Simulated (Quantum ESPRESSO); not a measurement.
## How volume moves the moments of Te2Mo

Aim: follow moments and order energies of Te2Mo with volume.

Main program and level: Quantum ESPRESSO 7.5; PBE with U = 2 eV on Mo d (ortho-atomic projectors); plane waves with GBRV 1.5 PBE potentials, no spin-orbit coupling.

## 1. Set-up

Symmetry: P6_3/mmc, No. 194, hexagonal system. The conventional cell has a = 3.518 Å, b = 3.518 Å, c = 13.974 Å, α = 90.00°, β = 90.00°, γ = 120.00°. Te has 3 Mo at 2.72 Å nearest. Nearest to Mo lie 6 Te at 2.72 Å. Farther neighbours and most contacts between anions are not listed.

The cell comes from the Crystallography Open Database.

## 2. Volume 0.92, ferro ++

All lengths scale alike; the factor is that of the volume. Atoms keep their fractional places. Seeded atoms are those given a starting moment.

The input, pw.in:

```
&CONTROL
  calculation = 'scf'
  prefix = 'pwscf'
  outdir = './tmp'
  pseudo_dir = './pseudo'
  disk_io = 'nowf'
  tprnfor = .true.
  tstress = .true.
/
&SYSTEM
  ibrav = 0
  celldm(1) = 8
  nat = 6
  ntyp = 2
  ecutwfc = 40
  ecutrho = 280
  nbnd = 38
  occupations = 'smearing'
  smearing = 'fd'
  degauss = 0.00367493
  nspin = 2
  starting_magnetization(1) = 0
  starting_magnetization(2) = 0.1429
/
&ELECTRONS
  conv_thr = 1.2d-08
  electron_maxstep = 150
  mixing_beta = 0.3
/
ATOMIC_SPECIES
Te    127.6000 te_pbe_v1.uspp.F.UPF
Mo     95.9500 mo_pbe_v1.uspp.F.UPF
CELL_PARAMETERS alat
   0.8082741324407    0.0000000000000    0.0000000000000
  -0.4041370662203    0.6999859319181    0.0000000000000
   0.0000000000000    0.0000000000000    3.2103062409988
ATOMIC_POSITIONS crystal
Te      0.3333333333    0.6666666667    0.6210000000
Te      0.6666666667    0.3333333333    0.1210000000
Te      0.3333333333    0.6666666667    0.8790000000
Te      0.6666666667    0.3333333333    0.3790000000
Mo      0.3333333333    0.6666666667    0.2500000000
Mo      0.6666666667    0.3333333333    0.7500000000
K_POINTS automatic
8 8 2 0 0 0
HUBBARD {ortho-atomic}
U Mo-4d 2.0000
```

Started as:

```console
> OMP_NUM_THREADS=1 mpirun -n 4 pw.x -nk 4 -in pw.in > pw.out
```

What it wrote:

```text
Program PWSCF v.7.5 starts

     Message from routine setup:
     using ibrav=0 with symmetry is DISCOURAGED, use correct ibrav instead

     K-points division:     npool     =       4
     Subspace diagonalization in iterative solution of the eigenvalue problem:

     bravais-lattice index     =            0
     lattice parameter (alat)  =       8.0000  a.u.
     unit-cell volume          =     929.9603 (a.u.)^3
     number of atoms/cell      =            6
     number of atomic types    =            2
     number of electrons       =        52.00
     number of Kohn-Sham states=           38
     kinetic-energy cutoff     =      40.0000  Ry
     charge density cutoff     =     280.0000  Ry
     scf convergence threshold =      1.2E-08
     mixing beta               =       0.3000
     number of iterations used =            8  plain     mixing
     Exchange-correlation= SLA  PW   PBE  PBE
                           (   1   4   3   4   0   0   0)
     Hubbard projectors: ortho-atomic
     Hubbard parameters of DFT+U (Dudarev formulation) in eV:
     U(Mo-4d) =  2.0000

     Internal variables: lda_plus_u =T, lda_plus_u_kind = 0

     Internal variables: orbital_resolved =F, hub_pot_fix =F, apply_U = F

     celldm(1)=   8.000000  celldm(2)=   0.000000  celldm(3)=   0.000000
     celldm(4)=   0.000000  celldm(5)=   0.000000  celldm(6)=   0.000000

     crystal axes: (cart. coord. in units of alat)
               a(1) = (   0.808274   0.000000   0.000000 )
               a(2) = (  -0.404137   0.699986   0.000000 )
               a(3) = (   0.000000   0.000000   3.210306 )

     reciprocal axes: (cart. coord. in units 2 pi/alat)
               b(1) = (  1.237204  0.714300 -0.000000 )
               b(2) = (  0.000000  1.428600  0.000000 )
               b(3) = (  0.000000 -0.000000  0.311497 )

     PseudoPot. # 1 for Te read from file:
     te_pbe_v1.uspp.F.UPF
     Pseudo is Ultrasoft + core correction, Zval =  6.0

     PseudoPot. # 2 for Mo read from file:
     mo_pbe_v1.uspp.F.UPF
     Pseudo is Ultrasoft + core correction, Zval = 14.0

     atomic species   valence    mass     pseudopotential
     Te                6.00   127.60000     Te( 1.00)
     Mo               14.00    95.95000     Mo( 1.00)

     Starting magnetic structure
     atomic species   magnetization
     Te              0.000
     Mo              0.143

     24 Sym. Ops., with inversion, found (12 have fractional translation)

   Cartesian axes

     site n.     atom                  positions (alat units)
         1        Te     tau(   1) = (  -0.0000000   0.4666573   1.9936002  )
         2        Te     tau(   2) = (   0.4041371   0.2333286   0.3884471  )
         3        Te     tau(   3) = (  -0.0000000   0.4666573   2.8218592  )
         4        Te     tau(   4) = (   0.4041371   0.2333286   1.2167061  )
         5        Mo     tau(   5) = (  -0.0000000   0.4666573   0.8025766  )
         6        Mo     tau(   6) = (   0.4041371   0.2333286   2.4077297  )

     number of k points=    20  Fermi-Dirac smearing, width (Ry)=  0.0037
                       cart. coord. in units 2pi/alat
        k(    1) = (   0.0000000   0.0000000   0.0000000), wk =   0.0078125
        k(    2) = (   0.0000000   0.0000000  -0.1557484), wk =   0.0078125
        k(    3) = (   0.0000000   0.1785750   0.0000000), wk =   0.0468750
        k(    4) = (   0.0000000   0.1785750  -0.1557484), wk =   0.0468750
        k(    5) = (   0.0000000   0.3571500   0.0000000), wk =   0.0468750
        [... 15 further k-points ...]

     Dense  grid:    73541 G-vectors     FFT dimensions: (  36,  36, 144)

     Smooth grid:    31693 G-vectors     FFT dimensions: (  27,  27, 108)

     Generating pointlists ...
     new r_m :   0.2574 (alat units)  2.0589 (a.u.) for type    1
     new r_m :   0.2574 (alat units)  2.0589 (a.u.) for type    2

     Initial potential from superposition of free atoms

     starting charge      51.9970, renormalised to      52.0000

     STARTING HUBBARD OCCUPATIONS:

     =================== HUBBARD OCCUPATIONS ===================
     ------------------------ ATOM    5 ------------------------
     Tr[ns(  5)] (up, down, total) =   4.00000  0.00000  4.00000
     Atomic magnetic moment for atom   5 =   4.00000
     [... lines left out ...]
     ------------------------ ATOM    6 ------------------------
     Tr[ns(  6)] (up, down, total) =   4.00000  0.00000  4.00000
     Atomic magnetic moment for atom   6 =   4.00000
     [... lines left out ...]
     Number of occupied Hubbard levels =    8.0000

     Atomic wfc used for Hubbard projectors are orthogonalized

     Starting wfcs are   42 randomized atomic wfcs

     Self-consistent Calculation

     iteration #  1     ecut=    40.00 Ry     beta= 0.30
     Davidson diagonalization with overlap
     ethr =  1.00E-02,  avg # of iterations =  4.9

     =================== HUBBARD OCCUPATIONS ===================
     ------------------------ ATOM    5 ------------------------
     Tr[ns(  5)] (up, down, total) =   3.77885  2.44887  6.22772
     Atomic magnetic moment for atom   5 =   1.32997
     [... lines left out ...]
     ------------------------ ATOM    6 ------------------------
     Tr[ns(  6)] (up, down, total) =   3.77885  2.44887  6.22772
     Atomic magnetic moment for atom   6 =   1.32997
     [... lines left out ...]
     Number of occupied Hubbard levels =   12.4554

     total energy              =    -383.83942729 Ry
     estimated scf accuracy    <       1.32497885 Ry

     total magnetization       =     1.42 Bohr mag/cell
     absolute magnetization    =     3.63 Bohr mag/cell

     iteration #  2     ecut=    40.00 Ry     beta= 0.30
     Davidson diagonalization with overlap
     ethr =  2.55E-03,  avg # of iterations =  2.8

     total energy              =    -384.13581283 Ry
     estimated scf accuracy    <       1.69198004 Ry

     total magnetization       =     0.26 Bohr mag/cell
     absolute magnetization    =     1.59 Bohr mag/cell

     [... further iterations left out ...]

     iteration # 13     ecut=    40.00 Ry     beta= 0.30
     Davidson diagonalization with overlap
     ethr =  2.18E-10,  avg # of iterations =  2.1

     total energy              =    -384.35541715 Ry
     estimated scf accuracy    <       0.00000001 Ry

     total magnetization       =    -0.00 Bohr mag/cell
     absolute magnetization    =     0.00 Bohr mag/cell

     iteration # 14     ecut=    40.00 Ry     beta= 0.30
     Davidson diagonalization with overlap
     ethr =  2.71E-11,  avg # of iterations =  2.5

     Magnetic moment per site  (integrated on atomic sphere of radius R)
     atom   1 (R=0.257)  charge=  3.0729  magn= -0.0000
     atom   2 (R=0.257)  charge=  3.0729  magn= -0.0000
     atom   3 (R=0.257)  charge=  3.0729  magn= -0.0000
     atom   4 (R=0.257)  charge=  3.0729  magn= -0.0000
     atom   5 (R=0.257)  charge= 11.5792  magn=  0.0000
     atom   6 (R=0.257)  charge= 11.5792  magn=  0.0000

     End of self-consistent calculation

     =================== HUBBARD OCCUPATIONS ===================
     ------------------------ ATOM    5 ------------------------
     Tr[ns(  5)] (up, down, total) =   2.69756  2.69753  5.39509
     Atomic magnetic moment for atom   5 =   0.00004
     [... lines left out ...]
     ------------------------ ATOM    6 ------------------------
     Tr[ns(  6)] (up, down, total) =   2.69756  2.69753  5.39509
     Atomic magnetic moment for atom   6 =   0.00004
     [... lines left out ...]
     Number of occupied Hubbard levels =   10.7902

     [... lines left out ...]
     the Fermi energy is    11.7740 ev

!    total energy              =    -384.35541719 Ry
     estimated scf accuracy    <          5.0E-09 Ry
     smearing contrib. (-TS)   =      -0.00000500 Ry
     internal energy E=F+TS    =    -384.35541219 Ry

     The total energy is F=E-TS. E is the sum of the following terms:
     one-electron contribution =    -180.24430269 Ry
     hartree contribution      =     113.74100953 Ry
     xc contribution           =     -97.19349594 Ry
     ewald contribution        =    -221.02374237 Ry
     Hubbard energy            =       0.36511928 Ry

     total magnetization       =    -0.00 Bohr mag/cell
     absolute magnetization    =     0.00 Bohr mag/cell

     convergence has been achieved in  14 iterations

     Forces acting on atoms (cartesian axes, Ry/au):

     atom    1 type  1   force =     0.00000000    0.00000000   -0.06370029
     atom    2 type  1   force =    -0.00000000   -0.00000000   -0.06370029
     atom    3 type  1   force =     0.00000000    0.00000000    0.06370029
     atom    4 type  1   force =     0.00000000   -0.00000000    0.06370029
     atom    5 type  2   force =     0.00000000    0.00000000    0.00000000
     atom    6 type  2   force =     0.00000000    0.00000000   -0.00000000

     Total force =     0.127401     Total SCF correction =     0.000087

     Computing stress (Cartesian axis) and pressure

          total   stress  (Ry/bohr**3)                   (kbar)     P=      147.69
   0.00093376  -0.00000000  -0.00000000          137.36       -0.00       -0.00
  -0.00000000   0.00093376  -0.00000000           -0.00      137.36       -0.00
  -0.00000000  -0.00000000   0.00114450           -0.00       -0.00      168.36

=------------------------------------------------------------------------------=
   JOB DONE.
=------------------------------------------------------------------------------=
```

Wall time 85 s (4 MPI ranks of Intel Xeon at 2.70GHz, shared host); peak memory 0.72 GiB; 5.6 min of CPU time.

The spin moment in the atom's sphere vanishes on all atoms.

This step gave:

| Quantity | Value |
| --- | --- |
| smearing term TS | 6.81e-5 eV |
| pressure | 14.77 GPa |
| magnetization | 0 μB |
| absolute magnetization | 0 μB |
| final state | non-magnetic |

## 3. Volume 0.92, antiferro q=(0,1/2,0) +-+-

The wavevector q is in fractions of the reciprocal vectors of the crystal's primitive cell, as the cells of these inputs are built from it; moments change sign between cells as cos(2π q·R).

The input, pw.in:

```
&CONTROL
  calculation = 'scf'
  prefix = 'pwscf'
  outdir = './tmp'
  pseudo_dir = './pseudo'
  disk_io = 'nowf'
  tprnfor = .true.
  tstress = .true.
/
&SYSTEM
  ibrav = 0
  celldm(1) = 8
  nat = 12
  ntyp = 3
  ecutwfc = 40
  ecutrho = 280
  nbnd = 68
  occupations = 'smearing'
  smearing = 'fd'
  degauss = 0.00367493
  nspin = 2
  starting_magnetization(1) = 0
  starting_magnetization(2) = 0.1429
  starting_magnetization(3) = -0.1429
/
&ELECTRONS
  conv_thr = 2.4d-08
  electron_maxstep = 150
  mixing_beta = 0.3
/
ATOMIC_SPECIES
Te    127.6000 te_pbe_v1.uspp.F.UPF
Mo1    95.9500 mo_pbe_v1.uspp.F.UPF
Mo2    95.9500 mo_pbe_v1.uspp.F.UPF
CELL_PARAMETERS alat
   0.8082741324407    0.0000000000000    0.0000000000000
  -0.8082741324407    1.3999718638338    0.0000000000000
   0.0000000000000    0.0000000000000    3.2103062409988
ATOMIC_POSITIONS crystal
Te      0.3333333333    0.3333333334    0.6210000000
Te      0.3333333333    0.8333333333    0.6210000000
Te      0.6666666667    0.1666666666    0.1210000000
Te      0.6666666667    0.6666666666    0.1210000000
Te      0.3333333333    0.3333333334    0.8790000000
Te      0.3333333333    0.8333333333    0.8790000000
Te      0.6666666667    0.1666666666    0.3790000000
Te      0.6666666667    0.6666666666    0.3790000000
Mo1     0.3333333333    0.3333333334    0.2500000000
Mo2     0.3333333333    0.8333333333    0.2500000000
Mo1     0.6666666667    0.1666666666    0.7500000000
Mo2     0.6666666667    0.6666666666    0.7500000000
K_POINTS automatic
8 4 2 0 0 0
HUBBARD {ortho-atomic}
U Mo1-4d 2.0000
U Mo2-4d 2.0000
```

What it wrote:

```text
     [... lines left out ...]
Program PWSCF v.7.5 starts
     [... lines left out ...]
     number of atoms/cell      =           12
     [... lines left out ...]
     number of electrons       =       104.00
     number of Kohn-Sham states=           68
     kinetic-energy cutoff     =      40.0000  Ry
     charge density cutoff     =     280.0000  Ry
     scf convergence threshold =      2.4E-08
     [... lines left out ...]
      8 Sym. Ops., with inversion, found ( 6 have fractional translation)
     [... lines left out ...]
     number of k points=    26  Fermi-Dirac smearing, width (Ry)=  0.0037
     [... lines left out ...]
     iteration # 19     ecut=    40.00 Ry     beta= 0.30
     [... lines left out ...]
     Magnetic moment per site  (integrated on atomic sphere of radius R)
     atom   1 (R=0.257)  charge=  3.0729  magn= -0.0000
     atom   2 (R=0.257)  charge=  3.0729  magn=  0.0000
     atom   3 (R=0.257)  charge=  3.0729  magn= -0.0000
     atom   4 (R=0.257)  charge=  3.0729  magn=  0.0000
     atom   5 (R=0.257)  charge=  3.0729  magn= -0.0000
     atom   6 (R=0.257)  charge=  3.0729  magn=  0.0000
     atom   7 (R=0.257)  charge=  3.0729  magn= -0.0000
     atom   8 (R=0.257)  charge=  3.0729  magn=  0.0000
     atom   9 (R=0.257)  charge= 11.5792  magn=  0.0002
     atom  10 (R=0.257)  charge= 11.5792  magn= -0.0002
     atom  11 (R=0.257)  charge= 11.5792  magn=  0.0002
     atom  12 (R=0.257)  charge= 11.5792  magn= -0.0002
     [... lines left out ...]
     Tr[ns(  9)] (up, down, total) =   2.69769  2.69739  5.39508
     [... lines left out ...]
     Tr[ns( 10)] (up, down, total) =   2.69740  2.69770  5.39510
     [... lines left out ...]
     Tr[ns( 11)] (up, down, total) =   2.69769  2.69739  5.39508
     [... lines left out ...]
     Tr[ns( 12)] (up, down, total) =   2.69740  2.69770  5.39510
     [... lines left out ...]
     the Fermi energy is    11.7740 ev
!    total energy              =    -768.71083439 Ry
     estimated scf accuracy    <          3.4E-09 Ry
     smearing contrib. (-TS)   =      -0.00001000 Ry
     [... lines left out ...]
     total magnetization       =    -0.00 Bohr mag/cell
     absolute magnetization    =     0.00 Bohr mag/cell
     convergence has been achieved in  19 iterations
     [... lines left out ...]
     Total force =     0.180182     Total SCF correction =     0.000048
     [... lines left out ...]
          total   stress  (Ry/bohr**3)                   (kbar)     P=      147.71
     [... lines left out ...]
```

The job ended after 8.7 min (4 MPI ranks; peak memory 1.7 GiB; 35 min of CPU time).

Spin moment in the atom's sphere by atom:

```csv
atom,spin moment in the atom's sphere (μB)
Te1,0.0000
Te2,0.0000
Te3,0.0000
Te4,0.0000
Te5,0.0000
Te6,0.0000
Te7,0.0000
Te8,0.0000
Mo9,0.0002
Mo10,-0.0002
Mo11,0.0002
Mo12,-0.0002
```

Read from the output:

- smearing term TS: 1.36e-4 eV
- pressure: 14.77 GPa
- magnetization: 0 μB
- absolute magnetization: 0 μB
- final state: non-magnetic

## 4. Volume 0.92, no spin polarisation

The input, pw.in:

```
&CONTROL
  calculation = 'scf'
  prefix = 'pwscf'
  outdir = './tmp'
  pseudo_dir = './pseudo'
  disk_io = 'nowf'
  tprnfor = .true.
  tstress = .true.
/
&SYSTEM
  ibrav = 0
  celldm(1) = 8
  nat = 6
  ntyp = 2
  ecutwfc = 40
  ecutrho = 280
  nbnd = 36
  occupations = 'smearing'
  smearing = 'fd'
  degauss = 0.00367493
/
&ELECTRONS
  conv_thr = 1.2d-08
  electron_maxstep = 150
  mixing_beta = 0.3
/
ATOMIC_SPECIES
Te    127.6000 te_pbe_v1.uspp.F.UPF
Mo     95.9500 mo_pbe_v1.uspp.F.UPF
CELL_PARAMETERS alat
   0.8082741324407    0.0000000000000    0.0000000000000
  -0.4041370662203    0.6999859319181    0.0000000000000
   0.0000000000000    0.0000000000000    3.2103062409988
ATOMIC_POSITIONS crystal
Te      0.3333333333    0.6666666667    0.6210000000
Te      0.6666666667    0.3333333333    0.1210000000
Te      0.3333333333    0.6666666667    0.8790000000
Te      0.6666666667    0.3333333333    0.3790000000
Mo      0.3333333333    0.6666666667    0.2500000000
Mo      0.6666666667    0.3333333333    0.7500000000
K_POINTS automatic
8 8 2 0 0 0
HUBBARD {ortho-atomic}
U Mo-4d 2.0000
```

What it wrote:

```text
     [... lines left out ...]
Program PWSCF v.7.5 starts
     [... lines left out ...]
     number of atoms/cell      =            6
     [... lines left out ...]
     number of electrons       =        52.00
     number of Kohn-Sham states=           36
     kinetic-energy cutoff     =      40.0000  Ry
     charge density cutoff     =     280.0000  Ry
     scf convergence threshold =      1.2E-08
     [... lines left out ...]
     24 Sym. Ops., with inversion, found (12 have fractional translation)
     [... lines left out ...]
     number of k points=    20  Fermi-Dirac smearing, width (Ry)=  0.0037
     [... lines left out ...]
     iteration # 13     ecut=    40.00 Ry     beta= 0.30
     [... lines left out ...]
     Tr[ns(  5)] =   5.39508
     [... lines left out ...]
     Tr[ns(  6)] =   5.39508
     [... lines left out ...]
     the Fermi energy is    11.7740 ev
!    total energy              =    -384.35542220 Ry
     estimated scf accuracy    <          5.9E-10 Ry
     smearing contrib. (-TS)   =      -0.00000500 Ry
     [... lines left out ...]
     convergence has been achieved in  13 iterations
     [... lines left out ...]
     Total force =     0.127414     Total SCF correction =     0.000056
     [... lines left out ...]
          total   stress  (Ry/bohr**3)                   (kbar)     P=      147.69
     [... lines left out ...]
```

It took 49 s on 4 MPI ranks; peak memory 0.69 GiB; 3.2 min of CPU time.

Read from the output:

```yaml
smearing_term_ts: 6.81e-5 eV
pressure: 14.77 GPa
final_state: non-magnetic (no spin polarisation)
```

[end of part 1 of 2]

[Logs and program files are shortened in this print: banners, set-up blocks, solver, clock and traceback lines can be left out without a mark of their own.]

[Logs are printed without paths, hosts, clocks, repeated set-up lines and the standing remarks that a program may print on its own settings, such as how far it seeks lower states.]

[Hosts, paths, dates, database ids (printed as entryN), source tags and the programs' standing remarks are cut or masked in the printed files.]

[Where a cell is said to come from a database of computed structures, the database is the Materials Project.]
